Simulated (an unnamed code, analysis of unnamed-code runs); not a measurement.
# Charge state 0 of Au_Si in Si (Fd-3m), part 2 of 2

Wanted: the geometry of Au_Si at charge 0 in Si (Fd-3m), and the states that it brings. We take a cell of 64 host atoms with 1 Si taken out and 1 Au put in.

unnamed code; plane-wave PAW DFT, PBE; relaxation and single points of a defect supercell.

So far: The starting structure; Relaxing the atoms, PBE.

### 2. Relaxing the atoms, PBE (continued)

Level of this step: plane-wave PAW DFT, PBE; relaxation of all atoms of a defect supercell (unnamed code).

Relaxation path:

```
step  energy less that of the first step (eV)  largest force component (eV/Å)
   1                                   0.0000                          1.0726
   2                                  -1.0224                          0.3427
   3                                  -1.0324                          0.5094
   4                                  -1.1235                          0.2292
   5                                  -1.1598                          0.0832
   6                                  -1.1639                          0.0435
   7                                  -1.1654                          0.0392
   8                                  -1.1662                          0.0129
   9                                  -1.1663                          0.0030
```

The atoms that moved most (Å, from the sites as typed, ahead of the random displacement, the mean shift of all atoms taken out):

```
atom      dx      dy      dz  length
Si16   0.062  -0.125   0.028   0.142
Si23   0.062   0.124  -0.029   0.142
Si61  -0.061   0.125   0.029   0.142
Si38  -0.062  -0.124  -0.028   0.142
Si50   0.009   0.068  -0.048   0.084
Si58  -0.008   0.068   0.048   0.084
Si42   0.008  -0.068   0.048   0.084
Si34  -0.009  -0.068  -0.048   0.084
```

The largest force component ends at 0.0030 eV/Å, within the tolerance of 0.01 eV/Å. The energy fell by 1.17 eV, counted from the randomly displaced start.

Neighbours of Au57 at the end:

```csv
atom,distance (Å)
Si16,2.424
Si61,2.425
Si38,2.425
Si23,2.425
Si27,3.798
Si59,3.798
Si19,3.799
Si51,3.799
```

### 3. Levels and charges at this geometry

The relaxed structure is kept and the sampling changed to a 2×2×2 shifted mesh. This run also reports how far each state near the gap is spread, and the spin density at the nuclei.

The sampling is now a 2×2×2 shifted mesh.

File q0_M1.point/input.yaml:

```yaml
crystal:
  checkpoint: "../q0_M1.relax_smeared.run"
  host: checkpoint
basis:
  ecutwfc: 420
  xc_grid: 2
hamiltonian:
  xc: pbe
kpoints:
  mp_grid: { grid: [2, 2, 2], shift: [0.5, 0.5, 0.5] }
magnetization:
  spin_polarized: true
  initial_magnetization: 1
  spin_locking: { lock_magnetization: hard }
scf:
  occupations: { method: fermi_dirac, width: 0.01 }
  max_iter: 80
output:
  forces: true
  eigenvalues: true
  charged_corrections:
    epsilon: 12.98
    static_epsilon: 12.98
    defect_position: [0.5, 0.5, 0.5]
  eigenstates: { localisation: true }
  populations: true
  efg: {}
checkpoint:
  read: "../q0_M1.relax_smeared.run"
  write: "../q0_M1.point.run"
  compress: false
  write_wavefunctions: false
  write_every: 100000
```

Started as:

```sh
dft run input.yaml --threads 4 --pin off --max-ram 8478MiB --backend cpu --events-out ev --progress --plain --runs-dir out
```

Numbers of over 12 decimals in the logs are rounded to 6 here.

What it wrote:

```text
[...]
crystal.checkpoint: the structure is that of <dir>, a `relax` run, at its step 9: its result, under pbe at a charge of 0 e; 64 atoms read, 0 with a starting moment; crystal.structure_sha256 for this input is
Au: output.efg is read without spin–orbit coupling, which moves field gradients at and beside such atoms by some per cent and up to a factor of two; PAW files take it under magnetization.noncollinear and magnetization.spin_orbit
[...]
Crystal: 64 atoms, lattice volume = 1309.210 Å³
Basis set: ecut = 420 eV, 25677 PW (Γ), exchange–correlation on 150×150×150 points (8 copies of the dense FFT grid, shifted against one another)
Bands: 200, of which v1, the nominal top of the filled ones, is band 136 counted from 1 (135 counted from 0)
Symmetry: 1 space group operations
[...]
k-points: 4 of 8 (time reversal used)
[...]
Stability of the state it starts from, as read at its close in the collinear treatment: not read negative (Ritz values of 1 − χ₀K, real part plus size of imaginary part, from 0.91 to 1.2, by its mixing steps under no symmetry); [...]
Starting moments: Σ|m| = 1 μB on 64 of 64 sites; this step starts from the density that it was given
[...]
iter 1 solved again at ethr=6.99e-5 eV; its pass at ethr=3.10e-3 eV (dr2=1.89e-1 eV) is discarded
SCF iter   1: F=—  HF=-53203.916527 eV  |F-HF|=—  |Δ(HF+E_count)|=         —  Δρ=1.52e-3 (↑1.42e-3 ↓1.52e-3)  dr2=1.78e-1  dr2_m=2.57e-3  M=1.000 μB ∫|m|=1.051 μB  β_m=0.30  ethr=6.99e-5  ⟨swp⟩=10.0  Hψ=11722  notcnv=0  defer=9
[...]
spin=Collinear: Resta preconditioning applied to the charge; magnetization (m = ρ↑ − ρ↓) channel mixes plain (no charge-response kernel on spin).
SCF iter   2: F=—  HF=-53203.899671 eV  |F-HF|=—  |Δ(HF+E_count)|=   1.69e-2  Δρ=1.13e-3 (↑1.06e-3 ↓1.13e-3)  dr2=8.76e-2  dr2_m=1.55e-3  M=1.000 μB ∫|m|=1.047 μB  β_m=0.65  ethr=6.56e-5  ⟨swp⟩=1.0  Hψ=1840  notcnv=0  defer=12
[...]
SCF iter   9: F=-53203.888071 eV  HF=-53203.888071 eV  |F-HF|=2.47e-10  |Δ(HF+E_count)|=   4.06e-8  Δρ=1.63e-7 (↑1.63e-7 ↓1.61e-7)  dr2=2.67e-9  dr2_m=6.20e-11  M=1.000 μB ∫|m|=1.044 μB  ethr=6.58e-12  ⟨swp⟩=3.0  Hψ=3604  notcnv=0
SCF 1 converged in 9 iterations: F = -53203.888071 eV  dr2 = 2.67e-9
[...]
SCF converged after 9 iterations
[...]
Magnetization: 1.0000 μB (136.0000 up, 135.0000 down)
Absolute magnetization: 1.0466 μB (∫|ρ↑−ρ↓|, with the PAW one-centre terms)
[...]
Per-site moments (μB) at R_I (Å): [(0.00149737, 0.978596), (0.000473759, 0.974661), (0.00105334, 0.975852), [... 61 left out ...]
Free energy (F): -53203.888071 eV
[...]
Internal energy: -53203.888064 eV  (E = F + TS)
E sigma→0 (E₀):  -53203.888067 eV
Entropy (-TS):   -0.000007 eV (-0.000 meV/atom)
Fermi energy:    6.479297 (↑ 6.532071, ↓ 6.265419) eV
[...]
--- Forces (eV/Å), atoms counted from 1 ---
  atom   1  Si     0.00014618     0.00084020    -0.00244423
  atom   2  Si    -0.01284644     0.01751387     0.00831142
  [... 13 atoms left out ...]
  atom  16  Si    -0.17830214     0.24835820     0.01545448
  [... 2 atoms left out ...]
  atom  19  Si    -0.03402344     0.07936484     0.00233171
  [... 3 atoms left out ...]
  atom  23  Si    -0.17911923    -0.24718421    -0.00983488
  [... 3 atoms left out ...]
  atom  27  Si    -0.03336287    -0.08067910    -0.00316580
  atom  28  Si    -0.02712512    -0.03460717     0.05054503
  [... 9 atoms left out ...]
  atom  38  Si     0.17834099     0.24626756    -0.01190280
  [... 12 atoms left out ...]
  atom  51  Si     0.03431435    -0.08102615     0.00361529
  [... 5 atoms left out ...]
  atom  57  Au     0.00036253     0.00069780    -0.00229834
  [... 1 atom left out ...]
  atom  59  Si     0.03283219     0.08007355    -0.00474977
  [... 1 atom left out ...]
  atom  61  Si     0.17619038    -0.24779555     0.01374269
  [... 3 atoms left out ...]
  max |Σ_I F_I| component: 1.56e-6 eV/Å
--- PAW observables at the nuclei: V_zz in 10²¹ V/m², potentials from the cell's mean, atoms counted from 1 ---
  [... 30 lines on atoms farther from the defect left out ...]
  atom  16  Si V_zz =    +1.797624   η = 0.8442   by run symmetry: allowed
            electrostatic potential = -1358.315293 V   contact ρ = 12812.010763 e/Å³   contact ρ_s (e/Å³): all electrons +0.168761, valence +0.171291
  [... 4 lines on atoms farther from the defect left out ...]
  atom  19  Si V_zz =    +1.011566   η = 0.3202   by run symmetry: allowed
[...]
atom  23  Si V_zz =    +1.796907   η = 0.8527   by run symmetry: allowed
[...]
atom  27  Si V_zz =    +1.011748   η = 0.3172   by run symmetry: allowed
[...]
atom  28  Si V_zz =    +0.521169   η = 0.6834   by run symmetry: allowed
[...]
atom  38  Si V_zz =    +1.802003   η = 0.8479   by run symmetry: allowed
[...]
atom  51  Si V_zz =    +1.012613   η = 0.3164   by run symmetry: allowed
[...]
atom  57  Au V_zz =   +26.919767   η = 0.7498   by run symmetry: allowed
[...]
atom  59  Si V_zz =    +1.009090   η = 0.3178   by run symmetry: allowed
[...]
atom  61  Si V_zz =    +1.792585   η = 0.8456   by run symmetry: allowed
[...]
--- Band table (eV; the first three rows and the last of 8) ---
[...]
[... further k-points left out ...]
--- Löwdin populations: 64 sites ---
  site symbol       q [e]    m [muB]
     0     Si      3.9625     0.0030
     1     Si      3.9595    -0.0000
  [... 13 atoms left out ...]
    15     Si      4.0986     0.1183
  [... 2 atoms left out ...]
    18     Si      3.9660     0.0098
  [... 3 atoms left out ...]
    22     Si      4.0982     0.1177
  [... 3 atoms left out ...]
    26     Si      3.9660     0.0097
    27     Si      3.9603     0.0077
  [... 9 atoms left out ...]
    37     Si      4.0980     0.1175
  [... 12 atoms left out ...]
    50     Si      3.9661     0.0098
  [... 5 atoms left out ...]
    56     Au     18.3651     0.0493
  [... 1 atom left out ...]
    58     Si      3.9660     0.0097
  [... 1 atom left out ...]
    60     Si      4.0988     0.1185
  [... 3 atoms left out ...]
  spilling = 0.009449 (of n_electrons = 271.000000)
```

Wall time 3.4 min (4 threads of Arm Neoverse V2, shared host); peak memory 5.2 GiB; 13 min of CPU time.

Under PBE at a 2×2×2 shifted mesh the largest force component on this structure is 0.25 eV/Å, so it isn't at rest in these settings.

States next to the filling edge at the first k-point, on the run's own zero (eigenstates.tsv). The participation number counts the atoms that a state is spread over, of 64; bands count from 0.

| spin | band | energy (eV) | occupation | participation | largest share on | share |
| --- | --- | --- | --- | --- | --- | --- |
| down | 129 | 5.240 | 1.00 | 42.3 | Si1 | 0.06 |
| down | 130 | 5.255 | 1.00 | 44.2 | Si1 | 0.06 |
| down | 131 | 5.391 | 1.00 | 55.1 | Si17 | 0.02 |
| down | 132 | 5.700 | 1.00 | 53.5 | Si6 | 0.03 |
| down | 133 | 5.718 | 1.00 | 52.2 | Si41 | 0.03 |
| down | 134 | 5.999 | 1.00 | 12.2 | Si61 | 0.19 |
| down | 135 | 6.531 | 0.00 | 14.3 | Si23 | 0.16 |
| down | 136 | 6.719 | 0.00 | 14.1 | Au57 | 0.16 |
| down | 137 | 7.144 | 0.00 | 61.5 | Si5 | 0.02 |
| down | 138 | 7.153 | 0.00 | 61.5 | Si3 | 0.02 |
| down | 139 | 7.181 | 0.00 | 61.2 | Si18 | 0.02 |
| up | 130 | 5.238 | 1.00 | 44.0 | Si1 | 0.06 |
| up | 131 | 5.381 | 1.00 | 55.1 | Si25 | 0.02 |
| up | 132 | 5.679 | 1.00 | 52.1 | Si6 | 0.03 |
| up | 133 | 5.697 | 1.00 | 51.6 | Si7 | 0.03 |
| up | 134 | 5.902 | 1.00 | 13.2 | Si61 | 0.19 |
| up | 135 | 6.427 | 1.00 | 15.5 | Si23 | 0.15 |
| up | 136 | 6.637 | 0.00 | 14.6 | Au57 | 0.16 |
| up | 137 | 7.135 | 0.00 | 61.5 | Si5 | 0.02 |
| up | 138 | 7.144 | 0.00 | 61.8 | Si43 | 0.02 |
| up | 139 | 7.175 | 0.00 | 61.1 | Si18 | 0.02 |
| up | 140 | 7.568 | 0.00 | 61.0 | Si6 | 0.02 |

Under PBE at the first k-point of a 2×2×2 shifted mesh, the highest filled state is spin up, spread over 15 of 64 atoms, and the lowest empty one, 0.10 eV above it, is spin down, spread over 14 of 64 atoms.

Löwdin populations of the atoms near the centre, and their excess over far atoms of the same element, which can also hold differences between inequivalent host sites (the log counts sites from 0):

```csv
atom,distance from the centre (Å),electrons,excess
Au57,0.00,18.365,-
Si16,2.42,4.099,0.138
Si61,2.42,4.099,0.138
Si23,2.42,4.098,0.137
Si38,2.43,4.098,0.137
Si27,3.79,3.966,0.005
Si59,3.80,3.966,0.005
Si19,3.80,3.966,0.005
```

The largest moments in the atoms' spheres: Au57 0.06, Si61 0.04, Si16 0.04, Si23 0.04, Si38 0.04, Si33 0.02 μB.

Contact couplings A = (2/3) μ0 ge μB gN μN ρs / (2S h), for each element's most abundant magnetic isotope:

| atom | isotope | distance from the centre (Å) | contact spin density (e/Å³) | A (MHz) |
| --- | --- | --- | --- | --- |
| Si61 | 29Si | 2.42 | 0.169 | -22.3 |
| Si16 | 29Si | 2.42 | 0.169 | -22.2 |
| Si23 | 29Si | 2.42 | 0.168 | -22.1 |
| Si38 | 29Si | 2.43 | 0.168 | -22.1 |
| Au57 | 197Au | 0.00 | -1.63 | -18.8 |
| Si17 | 29Si | 7.73 | 0.0985 | -13.0 |
| Si14 | 29Si | 5.94 | 0.0690 | -9.1 |
| Si63 | 29Si | 5.94 | 0.0690 | -9.1 |
| Si21 | 29Si | 5.94 | 0.0689 | -9.1 |
| Si40 | 29Si | 5.95 | 0.0689 | -9.1 |

From the caveats of place-levels on the PBE run of this state at a 2×2×2 shifted mesh, each cut to its opening words:

- charge 0 (1 μB): its displacements don't fall off away from the defect: farther atoms stand 0.021 Å off the host's places

### 4. Results

| Quantity | Value |
| --- | --- |
| charge | 0 |
| total moment | 1.00 μB, locked in the input |
| energy gained in the first finished relaxation of this state as set up | 1.17 eV, from the randomly displaced start |
| largest displacement from the ideal sites | 0.14 Å |
| neighbours of Au57 | Si 2.42, Si 2.42, Si 2.42, Si 2.42, Si 3.80, Si 3.80, Si 3.80, Si 3.80 Å |
| move of Au57 off its site | 0.00 Å |
| highest filled state at the first k-point | spin up, spread over 15 of 64 atoms |
| lowest empty state at the first k-point | 0.10 eV above it, spin down, spread over 14 of 64 atoms |

In words: At charge 0 the cell relaxes by 1.17 eV from its start (a figure that depends in part on that start) in its first finished relaxation; after the last one (PBE) atoms stand up to 0.14 Å from the ideal sites; at the first k-point the highest filled state is spread over 15 of 64 atoms and the lowest empty one lies 0.10 eV above it. place-levels (PBE) holds charge 0 at 1 μB, and puts (+1/0) at 0.17 eV and (0/−1) at 0.51 eV above the valence top, with a gap of 0.61 eV. The energy fell by 1.166 eV from the randomly displaced start; against the sites as typed, Si16 ends farthest off, by 0.14 Å, once the mean shift is taken out. Keep in mind: PBE makes the gap too small and tends to spread out bound carriers; spin–orbit coupling, which can matter with heavy atoms, is left out; force components of up to 0.25 eV/Å remain in a run at the final settings.

[Logs are printed without paths, hosts, clocks, repeated set-up lines and the standing remarks that a program may print on its own settings, such as how far it seeks lower states.]

[Hosts, paths, dates, database ids (printed as entryN), source tags and the programs' standing remarks are cut or masked in the printed files.]

[A defect's name tells the site on which it was built; relaxed atoms can leave that site.]

[For some hosts the program warned that the k-mesh of the response run may be too coarse for force constants and the static dielectric constant; such warnings are not shown here.]
